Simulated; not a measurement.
# Bands by layer and vacuum level of bilayer HfNCl, part 3 of 4

Aim: the bands that angle-resolved photoemission would see on bilayer HfNCl, and the vacuum level. Spin–orbit coupling is left out of the bands unless a step names it.

DFT, PBEsol, plane-wave PAW, default files, scalar-relativistic.

So far, gap on the k-mesh (eV): step 2 (relaxing the atoms) 2.20.

## (3) Layer-resolved bands, DOS and potential (continued)

Sums over each group's atoms; left-over states aren't shared out by site. Site centres, by row:

```csv
group,element,shell,occupied states,centre of occupied part (eV),centre up to the window's top (eV)
layer 1,Cl,3s,1.865,-14.1,-14
layer 1,Cl,3p,5.356,-2.905,-2.78
layer 2,Hf,6s,0.4995,-8.997,-7.391
layer 2,Hf,5d,2.509,-5.066,-1.211
layer 2,Hf,4f,13.99,-10.81,-10.81
layer 2,N,2s,1.415,-12.32,-12.08
layer 2,N,2p,4.107,-2.582,-2.238
layer 3,N,2s,1.415,-12.32,-12.07
layer 3,N,2p,4.108,-2.579,-2.236
layer 3,Hf,6s,0.5003,-9.029,-7.437
layer 3,Hf,5d,2.515,-5.084,-1.222
layer 3,Hf,4f,13.99,-10.81,-10.81
middle,Cl,3s,3.728,-14.15,-14.04
middle,Cl,3p,10.7,-2.991,-2.867
other layers,Hf,6s,0.9998,-9.013,-7.414
other layers,Hf,5d,5.024,-5.075,-1.216
other layers,Hf,4f,27.99,-10.81,-10.81
other layers,N,2s,2.83,-12.32,-12.08
other layers,N,2p,8.215,-2.581,-2.237
other layers,Cl,3s,1.865,-14.1,-14
other layers,Cl,3p,5.356,-2.905,-2.78
```

Shapes are the site's partial DOS without matrix elements, which overweights lines from ligand s bands. Emission peaks, by row:

| line | energy (eV) | height (%) |
| --- | --- | --- |
| Cl K-beta | -3.158 | 100 |
| Cl K-beta, E along x | -2.857 | 107.5 |
| Cl K-beta, E along y | -2.857 | 107.5 |
| Cl K-beta, E along z | -3.708 | 96.14 |
| Cl K-beta, E along z | -2.007 | 92.55 |
| Cl L2,3 | -14.56 | 100 |
| Hf L-beta5 | -3.357 | 100 |
| N K | -3.757 | 92.97 |
| N K | -1.558 | 100 |
| N K | -0.7575 | 99.62 |
| N K, E along x | -3.658 | 96.88 |
| N K, E along x | -1.558 | 110.8 |
| N K, E along y | -3.658 | 96.88 |
| N K, E along y | -1.558 | 110.8 |
| N K, E along z | -3.857 | 87.81 |
| N K, E along z | -1.857 | 80.94 |
| N K, E along z | -0.6075 | 139.5 |

Recipe: projected DOS times atomic cross section and asymmetry factor (unpolarised light, 90° from the beam), occupied states only, Fermi edge at 300 K, a Lorentzian width of 0.2 eV growing by 0.05 eV per eV of binding energy, and a resolution of 0.2 eV. Each atom is damped by exp[−depth/(λ cos θ)], θ = 0° from the normal, λ from the universal curve. Curves are cut 10 eV under the photon energy, above any shell that the free atom's threshold puts out of reach, or at the lower edge of the window: 9.8 eV at 21.2 eV, 17.2 eV at 60 eV, 17.2 eV at 600 eV, 17.2 eV at 1486.7 eV and 17.2 eV at 5950 eV. A star in tables and legends marks shells that hold the states left over by the projection (0.3 % of the filled ones), a stand-in for orbitals that the files don't project on. Matrix elements of the solid and inelastic losses aren't modelled, nor non-dipole terms, which matter above 3 keV.

Share of each shell in the spectrum's area (%), by photon energy:

```csv
shell,21.2 eV,60 eV,600 eV,1486.7 eV,5950 eV
Cl 3s,0.0,6.5,1.3,2.5,12.6
Cl 3p,45.5,13.3,2.0,1.9,2.5
Hf 5d,21.0,10.7,0.7,2.4,10.3
Hf 4f,0.0,28.5,95.0,92.1,70.8
N 2s,0.0,8.4,0.7,0.9,2.2
N 2p,33.4,32.6,0.2,0.1,0.1
```

Cross sections used, in Mb an electron:

```
shell  21.2 eV  60 eV  600 eV  1486.7 eV  5950 eV
Cl 3s        -   0.20  0.0077     0.0012   4.5e-5
Cl 3p      2.7   0.18  0.0047     3.8e-4   4.0e-6
Hf 5d      4.4   0.33  0.0039     1.0e-3   3.1e-5
Hf 4f        -   0.17   0.097     0.0073   4.2e-5
 N 2s        -   0.42  0.0060     5.8e-4   1.0e-5
 N 2p      3.1   0.61  6.8e-4     2.8e-5   1.2e-7
```

Regions along c: top from 19.8 to 26.9 Å, middle from 12.3 to 18.4 Å.

States with weight above 0.08 nearest the zero at K of the zone, within the window kept, -5.7 to 4.8 eV (levels that the program groups as degenerate share a row):

```csv
E (eV),"weight, total","weight, top","weight, middle"
-3.22,2.00,0.29,1.29
-3.17,2.00,0.79,0.33
-2.41,1.00,0.09,0.26
-2.31,2.00,0.84,0.25
-2.25,1.00,0.07,0.35
-1.42,1.00,0.35,0.09
-1.42,1.00,0.35,0.09
-1.40,2.00,0.29,0.69
-0.22,2.00,0.50,0.14
2.21,2.00,0.50,0.31
```

States with weight above 0.08 nearest the zero at Γ of the zone, within the window kept, -5.7 to 4.8 eV (levels that the program groups as degenerate share a row):

| E (eV) | weight, total | weight, top | weight, middle |
| --- | --- | --- | --- |
| -2.53 | 1.00 | 0.28 | 0.24 |
| -2.08 | 1.00 | 0.22 | 0.45 |
| -1.52 | 2.00 | 0.07 | 1.54 |
| -1.43 | 2.00 | 0.55 | 0.73 |
| -1.39 | 2.00 | 0.94 | 0.10 |
| -1.36 | 2.00 | 0.45 | 0.93 |
| -0.21 | 1.00 | 0.26 | 0.19 |
| 0.00 | 1.00 | 0.23 | 0.26 |
| 3.33 | 2.00 | 0.49 | 0.52 |
| 3.33 | 2.00 | 0.50 | 0.51 |

States with weight above 0.08 nearest the zero at M of the zone, within the window kept, -5.7 to 4.8 eV (levels that the program groups as degenerate share a row):

| E (eV) | weight, total | weight, top | weight, middle |
| --- | --- | --- | --- |
| -2.61 | 1.00 | 0.24 | 0.44 |
| -2.47 | 1.00 | 0.30 | 0.38 |
| -2.35 | 1.00 | 0.40 | 0.11 |
| -2.27 | 1.00 | 0.20 | 0.50 |
| -1.49 | 1.00 | 0.28 | 0.15 |
| -1.32 | 1.00 | 0.21 | 0.26 |
| -0.74 | 1.00 | 0.25 | 0.07 |
| -0.74 | 1.00 | 0.25 | 0.07 |
| -0.69 | 1.00 | 0.26 | 0.17 |
| -0.59 | 1.00 | 0.24 | 0.19 |

The largest force component on a free atom is 0.066 eV/Å. The relaxation held a dispersion term that this run leaves out, so the two needn't agree; the term doesn't enter the levels.

## (4) Field of 0.05 V/Å

A field of 0.05 V/Å is put across the sheets, as a gate would, with the atoms held; the dipole correction keeps the images out.

Input file input.yaml:

```yaml
crystal:
  lattice:
    - [3.5645868965, -3.0e-10, 0.0]
    - [-1.782293448, 3.0870228065, 0.0]
    - [0.0, 0.0, 30.7283645814]
  atoms:
    - { symbol: Cl, position: [0.0, 0.0, 0.7447945795] }
    - { symbol: Hf, position: [0.3333333333, 0.6666666667, 0.6868394016] }
    - { symbol: "N", position: [0.6666666667, 0.3333333333, 0.6726548718] }
    - { symbol: "N", position: [0.3333333333, 0.6666666667, 0.617208587] }
    - { symbol: Hf, position: [0.6666666667, 0.3333333333, 0.6030409667] }
    - { symbol: Cl, position: [0.0, 0.0, 0.5454709503] }
    - { symbol: Cl, position: [0.3333333333, 0.6666666667, 0.4545290497] }
    - { symbol: Hf, position: [0.6666666667, 0.3333333333, 0.3969590333] }
    - { symbol: "N", position: [0.0, 0.0, 0.382791413] }
    - { symbol: "N", position: [0.6666666667, 0.3333333333, 0.3273451282] }
    - { symbol: Hf, position: [0.0, 0.0, 0.3131605984] }
    - { symbol: Cl, position: [0.3333333333, 0.6666666667, 0.2552054205] }
kpoints:
  mp_grid: { grid: [12, 12, 1] }
  band_path:
    path:
      - [0.3333333333333, 0.3333333333333, 0.0]
      - [0.0, 0.0, 0.0]
      - [0.5, 0.0, 0.0]
      - [0.3333333333333, 0.3333333333333, 0.0]
    npoints: 16
scf:
  occupations: { method: fermi_dirac, width: 0.02 }
  n_extra_bands: 12
hamiltonian:
  xc: pbesol
  pseudopotentials: { kind: paw }
output:
  forces: true
  write_potential: true
  volumetric_format: []
  fatbands: true
efield:
  axis: 3
  dipole_correction: true
  amplitude: 0.05
```

Run with:

```bash
$ dft run input.yaml --threads 4 --pin off --max-ram 11264MiB --backend cpu --events-out ev --progress --plain --runs-dir out
```

Numbers of over 12 decimals in the logs are rounded to 6 here.

Log:

```text
[...]
Crystal: 12 atoms, lattice volume = 338.134 Å³
Basis set: ecut = 420 eV, 6529 PW (Γ), exchange–correlation on 48×48×432 points (8 copies of the dense FFT grid, shifted against one another)
Bands: 88, of which v1, the nominal top of the filled ones, is band 76 counted from 1 (75 counted from 0)
Symmetry: 6 space group operations
k-points: 19 of 144 (time reversal used)
[...]
SCF iter   1: F=—  HF=-68185.897790 eV  |F-HF|=—  |Δ(HF+E_count)|=         —  Δρ=1.04e-1  dr2=5.25e1  ethr=3.10e-3  p=0.051 e·Å  D=2.74e-2 V/Å  ΔV_dip=-0.84 eV  dr2_dipole=5.14e-4  V_vac-E_F(+/−)=8.05/7.55 eV  ⟨swp⟩=6.8  Hψ=6394  notcnv=0  defer=6
efield: sawtooth ramp at fractional position 0.9500 (placed from the atoms, in the widest stretch of the axis that holds none; the zero of the levels goes with the place), width 0.1000; the density the first Hamiltonian is built on has a dipole p = 0.051 e·Å; the dipole correction subtracts the counter field D = 2.74e-2 V/Å, which shifts the + side's vacuum level by -0.84 eV against the − side's; the planar-averaged density in the ramp window peaks in size at 3.4e-7 e/Å³
[...]
SCF iter   2: F=—  HF=-68172.935800 eV  |F-HF|=—  |Δ(HF+E_count)|=    1.30e1  Δρ=3.98e-2  dr2=2.69e0  ethr=3.10e-3  p=0.044 e·Å  D=2.34e-2 V/Å  ΔV_dip=-0.72 eV  dr2_dipole=3.25e-6  V_vac-E_F(+/−)=5.95/5.31 eV  ⟨swp⟩=3.4  Hψ=4312  notcnv=0  defer=112
[...]
SCF iter  10: F=-68172.185352 eV  HF=-68172.185352 eV  |F-HF|=1.61e-8  |Δ(HF+E_count)|=   1.90e-6  Δρ=5.08e-6  dr2=7.91e-8  ethr=6.58e-11  p=0.042 e·Å  D=2.26e-2 V/Å  ΔV_dip=-0.69 eV  dr2_dipole=6.38e-9  V_vac-E_F(+/−)=5.79/5.13 eV  ⟨swp⟩=20.9  Hψ=18358  notcnv=0
SCF 1 converged in 10 iterations: F = -68172.185352 eV  dr2 = 7.91e-8
[...]
efield: sawtooth ramp at fractional position 0.9500 (kept from the solve that this one continues, or follows in the run), width 0.1000; the density the first Hamiltonian is built on has a dipole p = 0.042 e·Å; the dipole correction subtracts the counter field D = 2.26e-2 V/Å, which shifts the + side's vacuum level by -0.69 eV against the − side's; the planar-averaged density in the ramp window peaks in size at 6.2e-7 e/Å³
[...]
SCF converged after 10 iterations
Free energy (F): -68172.185352 eV
[...]
Internal energy: -68172.185352 eV  (E = F + TS)
E sigma→0 (E₀):  -68172.185352 eV
Fermi energy:    4.899723 eV
Dipole field:    D = 0.022634 V/Å  (p = 0.042295 e·Å, saw-weighted, corrected)
Work function:   not extracted (applied field tilts the vacuum); planar V_es + V_field profile in the machine report
Levels:          The Fermi level and band energies are counted from a zero that moves with the ramp; work functions are not
[...]
--- Forces (eV/Å), atoms counted from 1 ---
  atom   1  Cl     0.00000000     0.00000000     0.04251251
  atom   2  Hf     0.00000000     0.00000000     0.09660150
  atom   3  N     -0.00000000    -0.00000000    -0.01521052
  atom   4  N      0.00000000     0.00000000    -0.00194095
  atom   5  Hf    -0.00000000     0.00000000     0.04902627
  atom   6  Cl    -0.00000000    -0.00000000    -0.00634587
  atom   7  Cl     0.00000000     0.00000000    -0.01579723
  atom   8  Hf     0.00000000    -0.00000000     0.01215295
  atom   9  N     -0.00000000    -0.00000000    -0.03718848
  atom  10  N      0.00000000     0.00000000    -0.02391001
  atom  11  Hf    -0.00000000    -0.00000000    -0.03478991
  atom  12  Cl    -0.00000000    -0.00000000    -0.06521871
  max |Σ_I F_I| component: 1.08e-4 eV/Å
--- Band table (eV; the first three rows and the last of 19) ---
  k-point 0: bands = [... 72 lower, 2.5074, 2.5074, 3.6005, 3.8303, 7.0957, 7.0957, 7.1967, 7.1967, ... 8 higher]
  k-point 1: bands = [... 72 lower, 2.3971, 2.5097, 3.6253, 3.7868, 7.1567, 7.1697, 7.2583, 7.2743, ... 8 higher]
  k-point 2: bands = [... 72 lower, 2.3622, 2.4673, 3.5180, 3.6209, 7.2877, 7.3078, 7.4096, 7.4121, ... 8 higher]
  k-point 18: bands = [... 72 lower, 2.4562, 2.4595, 3.5494, 3.6504, 5.9728, 6.0738, 7.2415, 7.3423, ... 8 higher]
```

The job ended after 64 s (4 threads of Arm Neoverse V2, shared host; peak memory 1.4 GiB).

Numbers from this step:

```yaml
free_energy: -68172.1854 eV
fermi_energy: 4.900 eV
symmetry_operations: 6
gap_on_the_k_mesh: 2.142 eV
gap_on_the_path: 2.143 eV
least_direct_gap_on_the_path: 2.322 eV
valence_top_on_path: 0 eV
dipole_of_the_cell_along_the_normal: 0.042 e*A
```

Electronic bands along the path, in eV, zero at the valence-band maximum; v1 is the highest filled band, c1 the lowest empty one:

```csv
point,v4,v3,v2,v1,c1,c2,c3,c4
K,-1.37,-1.37,-0.28,-0.18,2.14,2.24,3.41,3.51
halfway,-1.49,-1.35,-0.61,-0.49,3.47,3.58,4.04,4.15
Γ,-1.32,-1.32,-0.23,0.00,3.27,3.27,3.37,3.37
halfway,-1.44,-1.37,-0.54,-0.42,3.65,3.67,3.77,3.79
M,-0.81,-0.72,-0.71,-0.58,3.34,3.45,4.12,4.22
halfway,-0.94,-0.81,-0.50,-0.40,2.58,2.68,3.86,3.97
K,-1.37,-1.37,-0.28,-0.18,2.14,2.24,3.41,3.51
```

Side by side:

```
              quantity  this run  base run  difference
gap on the k-mesh (eV)    2.1425    2.2045     -0.0620
```

One result that differs is the gap on the k-mesh, 2.14 eV against 2.20 eV.

## (5) Field of 0.1 V/Å

A field of 0.1 V/Å is put across the sheets, as a gate would, with the atoms held; the dipole correction keeps the images out.

input.yaml, as its differences from that of step 4:

```diff
@@ -41,2 +41,2 @@
   dipole_correction: true
-  amplitude: 0.05
+  amplitude: 0.1
```

Log:

```text
[...]
Crystal: 12 atoms, lattice volume = 338.134 Å³
Basis set: ecut = 420 eV, 6529 PW (Γ), exchange–correlation on 48×48×432 points (8 copies of the dense FFT grid, shifted against one another)
Bands: 88, of which v1, the nominal top of the filled ones, is band 76 counted from 1 (75 counted from 0)
Symmetry: 6 space group operations
k-points: 19 of 144 (time reversal used)
[...]
SCF iter   1: F=—  HF=-68185.901648 eV  |F-HF|=—  |Δ(HF+E_count)|=         —  Δρ=1.04e-1  dr2=5.25e1  ethr=3.10e-3  p=0.102 e·Å  D=5.48e-2 V/Å  ΔV_dip=-1.68 eV  dr2_dipole=2.08e-3  V_vac-E_F(+/−)=8.29/7.27 eV  ⟨swp⟩=6.8  Hψ=6400  notcnv=0  defer=6
[...]
SCF iter  10: F=-68172.188514 eV  HF=-68172.188514 eV  |F-HF|=1.22e-8  |Δ(HF+E_count)|=   2.21e-6  Δρ=4.78e-6  dr2=5.93e-8  ethr=6.58e-11  p=0.084 e·Å  D=4.51e-2 V/Å  ΔV_dip=-1.39 eV  dr2_dipole=4.51e-9  V_vac-E_F(+/−)=6.11/4.80 eV  ⟨swp⟩=21.8  Hψ=18779  notcnv=0
SCF 1 converged in 10 iterations: F = -68172.188514 eV  dr2 = 5.93e-8
[...]
SCF converged after 10 iterations
Free energy (F): -68172.188514 eV
[...]
Internal energy: -68172.188514 eV  (E = F + TS)
E sigma→0 (E₀):  -68172.188514 eV
Fermi energy:    4.890838 eV
Dipole field:    D = 0.045183 V/Å  (p = 0.084431 e·Å, saw-weighted, corrected)
Work function:   not extracted (applied field tilts the vacuum); planar V_es + V_field profile in the machine report
[...]
--- Forces (eV/Å), atoms counted from 1 ---
  atom   1  Cl     0.00000000     0.00000000     0.03135147
  atom   2  Hf     0.00000000     0.00000000     0.12736350
  atom   3  N     -0.00000000     0.00000000    -0.03462894
  atom   4  N      0.00000000    -0.00000000    -0.02130564
  atom   5  Hf    -0.00000000    -0.00000000     0.07948309
  atom   6  Cl    -0.00000000     0.00000000    -0.01757646
  atom   7  Cl     0.00000000     0.00000000    -0.02669785
  atom   8  Hf     0.00000000     0.00000000     0.04265138
  atom   9  N      0.00000000     0.00000000    -0.05659892
  atom  10  N      0.00000000     0.00000000    -0.04336398
  atom  11  Hf    -0.00000000    -0.00000000    -0.00401369
  atom  12  Cl    -0.00000000    -0.00000000    -0.07676734
  max |Σ_I F_I| component: 1.03e-4 eV/Å
--- Band table (eV; the first three rows and the last of 19) ---
  k-point 0: bands = [... 72 lower, 2.5720, 2.5720, 3.5718, 3.8591, 7.0451, 7.0451, 7.2468, 7.2468, ... 8 higher]
  k-point 1: bands = [... 72 lower, 2.3919, 2.5645, 3.5880, 3.8243, 7.1062, 7.1199, 7.3083, 7.3232, ... 8 higher]
  k-point 2: bands = [... 72 lower, 2.3714, 2.5163, 3.4688, 3.6705, 7.2421, 7.2573, 7.4567, 7.4596, ... 8 higher]
  k-point 18: bands = [... 72 lower, 2.5033, 2.5125, 3.4989, 3.7008, 5.9220, 6.1240, 7.1911, 7.3926, ... 8 higher]
```

The job ended after 65 s (4 threads; peak memory 1.4 GiB).

Numbers from this step:

* free energy: -68172.1885 eV
* Fermi energy: 4.891 eV
* gap on the k-mesh: 2.063 eV
* gap on the path: 2.063 eV
* least direct gap on the path: 2.221 eV
* dipole of the cell along the normal: 0.084 e*A

Electronic bands along the path, in eV, zero at the valence-band maximum; v1 is the highest filled band, c1 the lowest empty one:

| point | v4 | v3 | v2 | v1 | c1 | c2 | c3 | c4 |
| --- | --- | --- | --- | --- | --- | --- | --- | --- |
| K | -1.36 | -1.35 | -0.36 | -0.16 | 2.06 | 2.27 | 3.33 | 3.53 |
| halfway | -1.48 | -1.36 | -0.69 | -0.47 | 3.40 | 3.60 | 3.96 | 4.17 |
| Γ | -1.29 | -1.29 | -0.29 | 0.00 | 3.19 | 3.19 | 3.39 | 3.39 |
| halfway | -1.45 | -1.35 | -0.62 | -0.41 | 3.58 | 3.59 | 3.79 | 3.80 |
| M | -0.89 | -0.79 | -0.68 | -0.57 | 3.26 | 3.47 | 4.04 | 4.25 |
| halfway | -1.01 | -0.80 | -0.58 | -0.38 | 2.50 | 2.70 | 3.78 | 3.99 |
| K | -1.36 | -1.35 | -0.36 | -0.16 | 2.06 | 2.27 | 3.33 | 3.53 |

The two runs compared:

```
              quantity  this run  base run  difference
gap on the k-mesh (eV)    2.0629    2.2045      -0.142
```

One result that differs is the gap on the k-mesh, 2.06 eV against 2.20 eV.

## (6) Field of 0.2 V/Å

A field of 0.2 V/Å is put across the sheets, as a gate would, with the atoms held; the dipole correction keeps the images out.

input.yaml, as its differences from that of step 5:

```diff
@@ -41,2 +41,2 @@
   dipole_correction: true
-  amplitude: 0.1
+  amplitude: 0.2
```

Log:

```text
[...]
Crystal: 12 atoms, lattice volume = 338.134 Å³
Basis set: ecut = 420 eV, 6529 PW (Γ), exchange–correlation on 48×48×432 points (8 copies of the dense FFT grid, shifted against one another)
Bands: 88, of which v1, the nominal top of the filled ones, is band 76 counted from 1 (75 counted from 0)
Symmetry: 6 space group operations
k-points: 19 of 144 (time reversal used)
[...]
SCF iter   1: F=—  HF=-68185.916341 eV  |F-HF|=—  |Δ(HF+E_count)|=         —  Δρ=1.04e-1  dr2=5.25e1  ethr=3.10e-3  p=0.205 e·Å  D=1.10e-1 V/Å  ΔV_dip=-3.37 eV  dr2_dipole=8.36e-3  V_vac-E_F(+/−)=8.76/6.73 eV  ⟨swp⟩=6.9  Hψ=6387  notcnv=0  defer=7
[...]
SCF iter  11: F=-68172.201162 eV  HF=-68172.201162 eV  |F-HF|=5.73e-9  |Δ(HF+E_count)|=   1.99e-8  Δρ=2.05e-6  dr2=1.81e-8  ethr=6.58e-11  p=0.169 e·Å  D=9.03e-2 V/Å  ΔV_dip=-2.77 eV  dr2_dipole=1.88e-9  V_vac-E_F(+/−)=6.74/4.12 eV  ⟨swp⟩=22.8  Hψ=17107  notcnv=0
SCF 1 converged in 11 iterations: F = -68172.201162 eV  dr2 = 1.81e-8
[...]
SCF converged after 11 iterations
Free energy (F): -68172.201162 eV
[...]
Internal energy: -68172.201162 eV  (E = F + TS)
E sigma→0 (E₀):  -68172.201162 eV
Fermi energy:    4.883277 eV
Dipole field:    D = 0.090212 V/Å  (p = 0.168574 e·Å, saw-weighted, corrected)
Work function:   not extracted (applied field tilts the vacuum); planar V_es + V_field profile in the machine report
[...]
--- Forces (eV/Å), atoms counted from 1 ---
  atom   1  Cl     0.00000000     0.00000000     0.00943259
  atom   2  Hf     0.00000000     0.00000000     0.18886372
  atom   3  N     -0.00000000     0.00000000    -0.07357085
  atom   4  N      0.00000000     0.00000000    -0.05992591
  atom   5  Hf     0.00000000    -0.00000000     0.14045876
  atom   6  Cl    -0.00000000    -0.00000000    -0.04038726
  atom   7  Cl    -0.00000000     0.00000000    -0.04805003
  atom   8  Hf     0.00000000     0.00000000     0.10327945
  atom   9  N     -0.00000000    -0.00000000    -0.09533164
  atom  10  N      0.00000000     0.00000000    -0.08187969
  atom  11  Hf     0.00000000     0.00000000     0.05732393
  atom  12  Cl     0.00000000    -0.00000000    -0.10015222
  max |Σ_I F_I| component: 6.09e-5 eV/Å
--- Band table (eV; the first three rows and the last of 19) ---
  k-point 0: bands = [... 72 lower, 2.7068, 2.7068, 3.4915, 3.9398, 6.9433, 6.9433, 7.3464, 7.3464, ... 8 higher]
  k-point 1: bands = [... 72 lower, 2.5024, 2.6856, 3.4979, 3.9154, 7.0045, 7.0184, 7.4039, 7.4078, ... 8 higher]
  k-point 2: bands = [... 72 lower, 2.4079, 2.6256, 3.3697, 3.7705, 7.1427, 7.1555, 7.5520, 7.5591, ... 8 higher]
  k-point 18: bands = [... 72 lower, 2.5909, 2.6250, 3.3977, 3.8011, 5.8201, 6.2236, 7.0905, 7.4929, ... 8 higher]
```

It took 65 s on 4 threads; peak memory 1.4 GiB; 4.3 min of CPU time.

This step gave:

```yaml
free_energy: -68172.2012 eV
fermi_energy: 4.883 eV
gap_on_the_k_mesh: 1.880 eV
gap_on_the_path: 1.880 eV
least_direct_gap_on_the_path: 2.019 eV
dipole_of_the_cell_along_the_normal: 0.169 e*A
```

Electronic bands along the path, in eV, zero at the valence-band maximum; v1 is the highest filled band, c1 the lowest empty one:

```csv
point,v4,v3,v2,v1,c1,c2,c3,c4
K,-1.35,-1.31,-0.54,-0.14,1.88,2.28,3.15,3.55
halfway,-1.46,-1.38,-0.86,-0.45,3.21,3.62,3.78,4.19
Γ,-1.23,-1.23,-0.45,0.00,3.00,3.00,3.41,3.41
halfway,-1.49,-1.33,-0.80,-0.39,3.40,3.40,3.81,3.82
M,-1.07,-0.97,-0.67,-0.55,3.08,3.48,3.86,4.20
halfway,-1.19,-0.79,-0.75,-0.36,2.32,2.72,3.60,4.01
K,-1.35,-1.31,-0.54,-0.14,1.88,2.28,3.15,3.55
```

The two runs compared:

| quantity | this run | base run | difference |
| --- | --- | --- | --- |
| gap on the k-mesh (eV) | 1.8802 | 2.2045 | -0.324 |

The two runs differ clearly in the gap on the k-mesh: 1.88 eV against 2.20 eV.

(Continued in part 4 of 4.)

[Logs are printed without paths, hosts, clocks, repeated set-up lines and the standing remarks that a program may print on its own settings, such as how far it seeks lower states.]

[Hosts, paths, dates, database ids (printed as entryN), source tags and the programs' standing remarks are cut or masked in the printed files.]

[Maps of the electrostatic potential energy from the program leave out the sawtooth potential of an applied field or a dipole correction, so their vacuum need not be flat; work functions include it.]
